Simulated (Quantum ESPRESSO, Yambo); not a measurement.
Related calculations, starting from BaTiO3 (P4mm).

The database entry behind the starting cell differs from later determinations by our own check (c/a about 0.6 % short), so it need not match the best structure at ambient conditions.

```xyz
5
Lattice="3.9998 0.0000 0.0000 0.0000 3.9998 0.0000 0.0000 0.0000 4.0180" Properties=species:S:1:pos:R:3 pbc="T T T"
Ba    0.0000    0.0000   -0.0005
Ti    1.9999    1.9999    1.9452
O     1.9999    1.9999    0.1038
O     1.9999    0.0000    2.0756
O     0.0000    1.9999    2.0756
```

Geometry: measured (diffraction); atoms relaxed with PBE. The runs that relaxed it are not among those shown. Spin-orbit coupling is left out unless a run names it.

G0W0 on PBE (4×4×4 mesh, Godby-Needs plasmon pole) with the bands raised and the other setting held. Program: Yambo 5.3.0.

```
                             run  1000 / bands  G0W0 gap (eV)
288 bands, screening to 122.5 eV         3.472          3.262
211 bands, screening to 122.5 eV         4.739          3.282
 87 bands, screening to 122.5 eV         11.49          3.361
 53 bands, screening to 122.5 eV         18.87          3.394
 35 bands, screening to 122.5 eV         28.57          3.557
```

**Question.** Fit the values against 1000 / bands by a straight line and predict the withheld run, 144 bands, screening to 122.5 eV (1000 / bands = 6.944). How good is the prediction?

Least squares: the means are x = 13.43 and y = 3.371 eV; Σ(x − x̄)(y − ȳ) = 4.82 and Σ(x − x̄)² = 437.3, so the slope is 0.01102.

G0W0: 3.223 +0.01102 x eV, with an r.m.s. residual of 0.019 eV. It predicts 3.300 eV; the run gave 3.313 eV, a miss of +0.013 eV, 4 % of the range of the series. The prediction is good.

An intercept here is a limit in this one setting alone. Bands and cutoff are coupled, so one setting never gives the basis limit.

Limits: not at the basis limit; no spin-orbit coupling; coarse k mesh.

Wall times in the study that this comes from, which may hold more runs than are used here (PBE, BaTiO3, 5 atoms, cutoff 76 Ry), all on 8 MPI ranks of Arm Neoverse V2, shared host:

| program | run | k-mesh | bands | wall time |
| --- | --- | --- | --- | --- |
| Quantum ESPRESSO's pw.x | SCF | 6×6×6 | – | 14 s |
| Quantum ESPRESSO's pw.x | states at fixed density | 4×4×4 | 288 | 49 s |

Each time is that of one step. Some steps read the files of earlier runs, which need not all be listed here.

[Paths, hosts, dates, memory and timing lines, banners, echoed tables and standing remarks are left out of the program output.]

[Logs are printed without paths, hosts, clocks, repeated set-up lines and the standing remarks that a program may print on its own settings, such as how far it seeks lower states.]

[Runs of the session that timed out or met a known fault of the program may be left out.]

[Hosts, paths, dates, database ids (printed as entryN), source tags and the programs' standing remarks are cut or masked in the printed files.]

[This study's Quantum ESPRESSO runs used version 7.5.]
